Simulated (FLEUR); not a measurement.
# CrTe2: which magnetic order is lowest, part 2 of 3

Aim: find out whether CrTe2 carries moments, and which collinear order costs least.

FLEUR MaX-R8.1; PBEsol; all-electron FLAPW, Dirac cores, scalar-relativistic bands.

So far, largest spin moment in the muffin-tin sphere (μB): step 2 (start 1: ferro +) 2.80.

### Step 3. Start 2: antiferro q=(0,1/2,1/2) +-

Another pattern of signs weighs the neighbour shells otherwise.

This order needs a doubled cell of 6 atoms. The mesh is halved along the doubled vector, so that both cells sample the same points. The k list default-1 (kpts.xml, not shown) is a Γ-centred 6×3×6 mesh.

Input file inp.xml:

```
<?xml version="1.0" encoding="UTF-8" standalone="no"?>
<fleurInput fleurInputVersion="0.39">
   <comment>
      CrTe2
   </comment>
   <calculationSetup>
      <cutoffs Kmax="3.6" Gmax="10.8" GmaxXC="10.8" numbands="0"/>
      <scfLoop itmax="130" minDistance="0.00002" maxIterBroyd="15" imix="Anderson" alpha="0.05" precondParam="0.0" spinf="2.0" sdNocoIR="T"/>
      <coreElectrons ctail="T" frcor="F" kcrel="0" coretail_lmax="0"/>
      <xcFunctional name="PBEs" relativisticCorrections="F"/>
      <magnetism jspins="2"/>
      <soc l_soc="F" theta="0.0" phi="0.0" spav="F"/>
      <expertModes spex="0" secvar="F"/>
      <geometryOptimization l_f="F" forcealpha="1.0" forcemix="BFGS" epsdisp="0.00001" epsforce="0.00001"/>
      <ldaU l_linMix="F" mixParam="0.05" spinf="1.0"/>
   </calculationSetup>
   <cell>
      <bzIntegration valenceElectrons="92.0" mode="hist" fermiSmearingEnergy="0.00110248">
         <kPointListSelection listName="default-1"/>
         <xi:include xmlns:xi="http://www.w3.org/2001/XInclude" href="kpts.xml"> </xi:include>
      </bzIntegration>
      <xi:include xmlns:xi="http://www.w3.org/2001/XInclude" href="sym.xml"> </xi:include>
      <bulkLattice scale="1.0">
         <bravaisMatrix>
            <row-1>    7.3005025735234579     0.0000000000566918     0.0000000000000000</row-1>
            <row-2>   -7.3005025736368410    12.6448413782983167    -0.0000000000188973</row-2>
            <row-3>   -3.6502512868184205     6.3224206891586068    11.7154576659421856</row-3>
         </bravaisMatrix>
      </bulkLattice>
   </cell>
   <atomSpecies>
      <species name="Chromium (3.000" element="Cr" atomicNumber="24">
         <mtSphere radius="2.5" gridPoints="827" logIncrement="0.015"/>
         <atomicCutoffs lmax="10" lnonsphr="8"/>
         <electronConfig flipSpins="F">
            <coreConfig>(1s1/2) (2s1/2) (2p1/2) (2p3/2)</coreConfig>
            <valenceConfig>(3s1/2) (3p1/2) (3p3/2) (4s1/2) (3d3/2) (3d5/2)</valenceConfig>
            <stateOccupation state="(4s1/2)" spinUp="0.5" spinDown="0.5"/>
            <stateOccupation state="(3d3/2)" spinUp="1.0" spinDown="1.0"/>
            <stateOccupation state="(3d5/2)" spinUp="3.0" spinDown="0.0"/>
         </electronConfig>
         <energyParameters s="4" p="4" d="3" f="4"/>
         <lo type="SCLO" l="0" n="3" eDeriv="0"/>
         <lo type="SCLO" l="1" n="3" eDeriv="0"/>
      </species>
      <species name="Chromium (-3.000" element="Cr" atomicNumber="24">
         <mtSphere radius="2.5" gridPoints="827" logIncrement="0.015"/>
         <atomicCutoffs lmax="10" lnonsphr="8"/>
         <electronConfig flipSpins="F">
            <coreConfig>(1s1/2) (2s1/2) (2p1/2) (2p3/2)</coreConfig>
            <valenceConfig>(3s1/2) (3p1/2) (3p3/2) (4s1/2) (3d3/2) (3d5/2)</valenceConfig>
            <stateOccupation state="(4s1/2)" spinUp="0.5" spinDown="0.5"/>
            <stateOccupation state="(3d3/2)" spinUp="1.0" spinDown="1.0"/>
            <stateOccupation state="(3d5/2)" spinUp="0.0" spinDown="3.0"/>
         </electronConfig>
         <energyParameters s="4" p="4" d="3" f="4"/>
         <lo type="SCLO" l="0" n="3" eDeriv="0"/>
         <lo type="SCLO" l="1" n="3" eDeriv="0"/>
      </species>
      <species name="Tellurium (Te)" element="Te" atomicNumber="52">
         <mtSphere radius="2.5" gridPoints="827" logIncrement="0.016"/>
         <atomicCutoffs lmax="10" lnonsphr="8"/>
         <electronConfig flipSpins="F">
            <coreConfig>(1s1/2) (2s1/2) (2p1/2) (2p3/2) (3s1/2) (3p1/2) (3p3/2) (4s1/2) (3d3/2) (3d5/2) (4p1/2) (4p3/2)</coreConfig>
            <valenceConfig>(5s1/2) (4d3/2) (4d5/2) (5p1/2) (5p3/2)</valenceConfig>
            <stateOccupation state="(5p1/2)" spinUp="0.666667" spinDown="0.666667"/>
            <stateOccupation state="(5p3/2)" spinUp="1.333333" spinDown="1.333333"/>
         </electronConfig>
         <energyParameters s="5" p="5" d="5" f="4"/>
         <lo type="SCLO" l="2" n="4" eDeriv="0"/>
      </species>
   </atomSpecies>
   <atomGroups>
      <atomGroup species="Chromium (3.000">
         <relPos label="                   1">.0000000000 1.000/2.000 1.000/2.000</relPos>
         <force calculate="T" relaxXYZ="TTT"/>
      </atomGroup>
      <atomGroup species="Chromium (-3.000">
         <relPos label="                   2">.0000000000 .0000000000 1.000/2.000</relPos>
         <force calculate="T" relaxXYZ="TTT"/>
      </atomGroup>
      <atomGroup species="Tellurium (Te)">
         <relPos label="                   3">1.000/3.000 -.0427289300 .2521245300</relPos>
         <relPos label="                   6">-1.000/3.000 .0427289300 -.2521245300</relPos>
         <force calculate="T" relaxXYZ="TTT"/>
      </atomGroup>
      <atomGroup species="Tellurium (Te)">
         <relPos label="                   4">1.000/3.000 .4572710700 .2521245300</relPos>
         <relPos label="                   5">-1.000/3.000 -.4572710700 -.2521245300</relPos>
         <force calculate="T" relaxXYZ="TTT"/>
      </atomGroup>
   </atomGroups>
   <output dos="F" band="F" slice="F">
      <bandDOS minEnergy="-.5*Htr" maxEnergy="0.5*Htr" sigma="0.015" storeEVData="T"/>
      <plotting iplot="0" polar="F">
         <plot TwoD="T" vec1="  1.0  0.0  0.0" vec2="  0.0  1.0  0.0" vec3="  0.0  0.0  1.0" zero="  0.0  0.0  0.0" file="plot"/>
      </plotting>
      <moessbauerParams electricFieldGradient="F" isomerShift="F" coreHyperfine="F" valenceHyperfine="F"/>
   </output>
</fleurInput>
```

Input file crystal.txt:

```
CrTe2
&input film=F cartesian=F /
3.86325959010  0.00000000003  0.00000000000
-3.86325959016  6.69136189297  -0.00000000001
-1.93162979508  3.34568094649  6.19955321220
1.8897261246
1.0 1.0 1.0

6
24 0.00000000000  0.75000000000  0.50000000000 : 3.000
24 0.00000000000  0.25000000000  0.50000000000 : -3.000
52 0.33333333500  0.20727107000  0.25212453000
52 0.33333333500  0.70727107000  0.25212453000
52 0.66666666500  0.79272893000  0.74787547000
52 0.66666666500  0.29272893000  0.74787547000

&kpt div1=6 div2=3 div3=6 gamma=T /
```

Run with:

```console
OMP_NUM_THREADS=1 inpgen -f crystal.txt > inpgen.log  # inp.xml is then edited as shown
OMP_NUM_THREADS=1 mpirun -n 4 fleur_MPI > fleur.log
```

The log of the run:

```text
[banner, memory and clock lines left out]
Welcome to FLEUR        (www.flapw.de)
      MaX-Release 8.1          (www.max-centre.eu)

 ========== k-point set info ==========
 Selected k-point list: default-1
 k-point list type: mesh
 6 x 3 x 6
 Number of k points: 56

 ------------Calculation Setup---------------------------
 Number of PE/node        :            4
 Number of OMP-threads    :            1
 k-points in parallel     :            4
 pe's per k-point         :            1
 No of k-point loops      :           14
 Eigenvalue solver        :       lapack
 Number of basis functions:          934
 Approximate size of matrices (H+S) per k-point:         0.013 GB
 Iteration:     1   Distance:      20.11463703 me/bohr^3
 Iteration:     2   Distance:      11.74914091 me/bohr^3
 Iteration:     3   Distance:       5.99438002 me/bohr^3
 Iteration:     4   Distance:       4.99271061 me/bohr^3
 Iteration:     5   Distance:       3.51980772 me/bohr^3
 Iteration:     6   Distance:       0.93297710 me/bohr^3
 Iteration:     7   Distance:       0.71750135 me/bohr^3
 Iteration:     8   Distance:       0.28354199 me/bohr^3
 Iteration:     9   Distance:       0.23542644 me/bohr^3
 Iteration:    10   Distance:       0.04317798 me/bohr^3
 Iteration:    11   Distance:       0.05543549 me/bohr^3
 Iteration:    12   Distance:       0.01537862 me/bohr^3
 Iteration:    13   Distance:       0.01622761 me/bohr^3
 Iteration:    14   Distance:       0.00726183 me/bohr^3
 Iteration:    15   Distance:       0.00157787 me/bohr^3
 Iteration:    16   Distance:       0.00135625 me/bohr^3
 Iteration:    17   Distance:       0.00104524 me/bohr^3
 Iteration:    18   Distance:       0.00041924 me/bohr^3
 Iteration:    19   Distance:       0.00014054 me/bohr^3
 Iteration:    20   Distance:       0.00005870 me/bohr^3
 Iteration:    21   Distance:       0.00005497 me/bohr^3
 Iteration:    22   Distance:       0.00003416 me/bohr^3
 Iteration:    23   Distance:       0.00002791 me/bohr^3
 Iteration:    24   Distance:       0.00000303 me/bohr^3

 ********************************************************************
 Run finished successfully
 Stop message:
   all done
 ********************************************************************

--- out.xml (last complete iteration) ---
<iteration numberForCurrentRun="   24" overallNumber="   24">
         [... left out ...]
         <bandgap value="0.0000000001" units="eV"/>
         <sumValenceSingleParticleEnergies value="-66.7740091401" units="Htr"/>
         <FermiEnergy value="0.2292556204" units="Htr"/>
         <valenceDensity>
            <mtCharges spin="1">
               <mtCharge atomType="1" total="7.8233677" s="1.1749888" p="3.1875366" d="3.4447992" f="0.0132506"/>
               <mtCharge atomType="2" total="5.1013986" s="1.1504152" p="3.1605537" d="0.7740584" f="0.0130255"/>
               <mtCharge atomType="3" total="6.8356965" s="0.7360079" p="1.0878696" d="5.0051983" f="0.0054323"/>
               <mtCharge atomType="4" total="6.8151457" s="0.7344256" p="1.0641229" d="5.0078125" f="0.0071595"/>
            </mtCharges>
            <mtCharges spin="2">
               <mtCharge atomType="1" total="5.1013986" s="1.1504152" p="3.1605537" d="0.7740584" f="0.0130255"/>
               <mtCharge atomType="2" total="7.8233677" s="1.1749888" p="3.1875366" d="3.4447992" f="0.0132506"/>
               <mtCharge atomType="3" total="6.8151457" s="0.7344256" p="1.0641229" d="5.0078125" f="0.0071595"/>
               <mtCharge atomType="4" total="6.8356965" s="0.7360079" p="1.0878696" d="5.0051983" f="0.0054323"/>
            </mtCharges>
            <spinDependentCharge spin="1" total="46.0000000" interstitial="5.7735493" mtSpheres="40.2264507"/>
            <spinDependentCharge spin="2" total="46.0000000" interstitial="5.7735493" mtSpheres="40.2264507"/>
            <totalCharge value="92.0000000001"/>
         </valenceDensity>
         [... left out ...]
         <magneticMomentsInMTSpheres units="muBohr">
            <globalMagMoment atomType="1" vec="0.00000   0.00000   2.72197"/>
            <localMagMoment atomType="1" vec="0.00000   0.00000   2.72197"/>
            <globalMagMoment atomType="2" vec="0.00000   0.00000  -2.72197"/>
            <localMagMoment atomType="2" vec="0.00000   0.00000  -2.72197"/>
            <globalMagMoment atomType="3" vec="0.00000   0.00000   0.02055"/>
            <localMagMoment atomType="3" vec="0.00000   0.00000   0.02055"/>
            <globalMagMoment atomType="4" vec="0.00000   0.00000  -0.02055"/>
            <localMagMoment atomType="4" vec="0.00000   0.00000  -0.02055"/>
         </magneticMomentsInMTSpheres>
         [... left out ...]
         <totalEnergy value="   -29275.8018610134" units="Htr">
            <sumOfEigenvalues value="   -17724.4718721882">
               <coreElectrons value="-17657.6978630481"/>
               <valenceElectrons value="-66.7740091401"/>
            </sumOfEigenvalues>
            <densityCoulombPotentialIntegral value="-47549.5909692403"/>
            <densityEffectivePotentialIntegral value="-48585.9119228845"/>
            <chargeDenXCDenIntegral value="-788.5261480575"/>
            <FockExchangeEnergyValence value="0.0000000000"/>
            <FockExchangeEnergyCore value="0.0000000000"/>
         [... left out ...]
            <tkbTimesEntropy value="0.0003045319"/>
            <freeEnergy value="-29275.8021655454"/>
            <extrapolationTo0K value="-29275.8020132794"/>
         </totalEnergy>
         <densityConvergence units="me/bohr^3">
            <chargeDensity spin="1" distance="0.0000016905"/>
            <chargeDensity spin="2" distance="0.0000016904"/>
            <overallChargeDensity distance="0.0000030348"/>
            <spinDensity distance="0.0000014901"/>
         </densityConvergence>
      </iteration>
```

Run time: 7.4 min. Hardware: 4 MPI ranks of Arm Neoverse V1, shared host; peak memory 0.92 GiB; 29 min of CPU time.

Spin moment in the muffin-tin sphere by atom:

| atom | spin moment in the muffin-tin sphere (μB) |
| --- | --- |
| Cr1 | 2.72 |
| Cr2 | -2.72 |
| Te3 | 0.02 |
| Te4 | -0.02 |
| Te5 | -0.02 |
| Te6 | 0.02 |

Read from the output:

```
free energy                                                       : -796635.1604 eV
program's band gap on this mesh (in a metal only a level spacing) : 1.00e-10 eV
magnetization                                                     : 0 μB
final state                                                       : antiferromagnetic
```

It lies 69.3 meV a seeded atom over the first start, and its largest moment is 2.72 μB against 2.80 μB.

### Step 4. Run 3 (antiferro q=(0,1/2,0) +-)

Reversing part of the moments tests the sign of the couplings between them.

The cell is doubled to 6 atoms to hold this order. The mesh is halved along the doubled vector, so that both cells sample the same points.

Edit inp.xml of step 3 so:

```diff
@@ -25,4 +25,4 @@
             <row-1>    7.3005025735234579     0.0000000000566918     0.0000000000000000</row-1>
-            <row-2>   -7.3005025736368410    12.6448413782983167    -0.0000000000188973</row-2>
-            <row-3>   -3.6502512868184205     6.3224206891586068    11.7154576659421856</row-3>
+            <row-2>   -7.3005025736368410    12.6448413782983167     0.0000000000000000</row-2>
+            <row-3>    0.0000000000000000     0.0000000000000000    11.7154576659421856</row-3>
          </bravaisMatrix>
@@ -74,3 +74,3 @@
       <atomGroup species="Chromium (3.000">
-         <relPos label="                   1">.0000000000 1.000/2.000 1.000/2.000</relPos>
+         <relPos label="                   1">.0000000000 .0000000000 1.000/2.000</relPos>
          <force calculate="T" relaxXYZ="TTT"/>
@@ -78,3 +78,3 @@
       <atomGroup species="Chromium (-3.000">
-         <relPos label="                   2">.0000000000 .0000000000 1.000/2.000</relPos>
+         <relPos label="                   2">.0000000000 1.000/2.000 1.000/2.000</relPos>
          <force calculate="T" relaxXYZ="TTT"/>
@@ -82,4 +82,4 @@
       <atomGroup species="Tellurium (Te)">
-         <relPos label="                   3">1.000/3.000 -.0427289300 .2521245300</relPos>
-         <relPos label="                   6">-1.000/3.000 .0427289300 -.2521245300</relPos>
+         <relPos label="                   3">1.000/3.000 1.000/3.000 .2521245300</relPos>
+         <relPos label="                   6">-1.000/3.000 -1.000/3.000 -.2521245300</relPos>
          <force calculate="T" relaxXYZ="TTT"/>
@@ -87,4 +87,4 @@
       <atomGroup species="Tellurium (Te)">
-         <relPos label="                   4">1.000/3.000 .4572710700 .2521245300</relPos>
-         <relPos label="                   5">-1.000/3.000 -.4572710700 -.2521245300</relPos>
+         <relPos label="                   4">1.000/3.000 -1.000/6.000 .2521245300</relPos>
+         <relPos label="                   5">-1.000/3.000 1.000/6.000 -.2521245300</relPos>
          <force calculate="T" relaxXYZ="TTT"/>
```

Input file crystal.txt:

```
CrTe2
&input film=F cartesian=F /
3.86325959010  0.00000000003  0.00000000000
-3.86325959016  6.69136189297  0.00000000000
0.00000000000  0.00000000000  6.19955321220
1.8897261246
1.0 1.0 1.0

6
24 0.00000000000  0.00000000000  0.50000000000 : 3.000
24 0.00000000000  0.50000000000  0.50000000000 : -3.000
52 0.33333333500  0.33333333500  0.25212453000
52 0.33333333500  0.83333333500  0.25212453000
52 0.66666666500  0.16666666500  0.74787547000
52 0.66666666500  0.66666666500  0.74787547000

&kpt div1=6 div2=3 div3=6 gamma=T /
```

The log of the run:

```text
[banner, memory and clock lines left out]
Welcome to FLEUR        (www.flapw.de)
      MaX-Release 8.1          (www.max-centre.eu)

 ========== k-point set info ==========
 Selected k-point list: default-1
 k-point list type: mesh
 6 x 3 x 6
 Number of k points: 56

 [... set-up left out ...]
 Iteration:     1   Distance:      20.11884875 me/bohr^3
 Iteration:     2   Distance:      11.75297708 me/bohr^3
 Iteration:     3   Distance:       5.91460499 me/bohr^3
 Iteration:     4   Distance:       5.22171358 me/bohr^3
 Iteration:     5   Distance:       3.46674448 me/bohr^3
[...]
<sumOfEigenvalues value="   -17724.4845721186">
               <coreElectrons value="-17657.7011203965"/>
               <valenceElectrons value="-66.7834517221"/>
            </sumOfEigenvalues>
         [... left out ...]
            <freeEnergy value="-29275.8024106313"/>
            <extrapolationTo0K value="-29275.8022483252"/>
         </totalEnergy>
         <densityConvergence units="me/bohr^3">
            <chargeDensity spin="1" distance="0.0000073936"/>
            <chargeDensity spin="2" distance="0.0000073884"/>
            <overallChargeDensity distance="0.0000123650"/>
            <spinDensity distance="0.0000081003"/>
         </densityConvergence>
      </iteration>
```

It took 7 min on 4 MPI ranks; peak memory 0.89 GiB.

Spin moment in the muffin-tin sphere by atom:

| atom | spin moment in the muffin-tin sphere (μB) |
| --- | --- |
| Cr1 | 2.72 |
| Cr2 | -2.72 |
| Te3 | 0.03 |
| Te4 | -0.03 |
| Te5 | -0.03 |
| Te6 | 0.03 |

Read from the output:

```
free energy   : -796635.1671 eV
magnetization : 0 μB
final state   : antiferromagnetic
```

It lies 65.9 meV a seeded atom over the first start, and its largest moment is 2.72 μB against 2.80 μB.

(Part 2 of 3 ends here.)

[Logs and program files are shortened in this print: banners, set-up blocks, solver, clock and traceback lines can be left out without a mark of their own.]

[Logs are printed without paths, hosts, clocks, repeated set-up lines and the standing remarks that a program may print on its own settings, such as how far it seeks lower states.]

[Hosts, paths, dates, database ids (printed as entryN), source tags and the programs' standing remarks are cut or masked in the printed files.]

[Where a cell is said to come from a database of computed structures, the database is the Materials Project.]
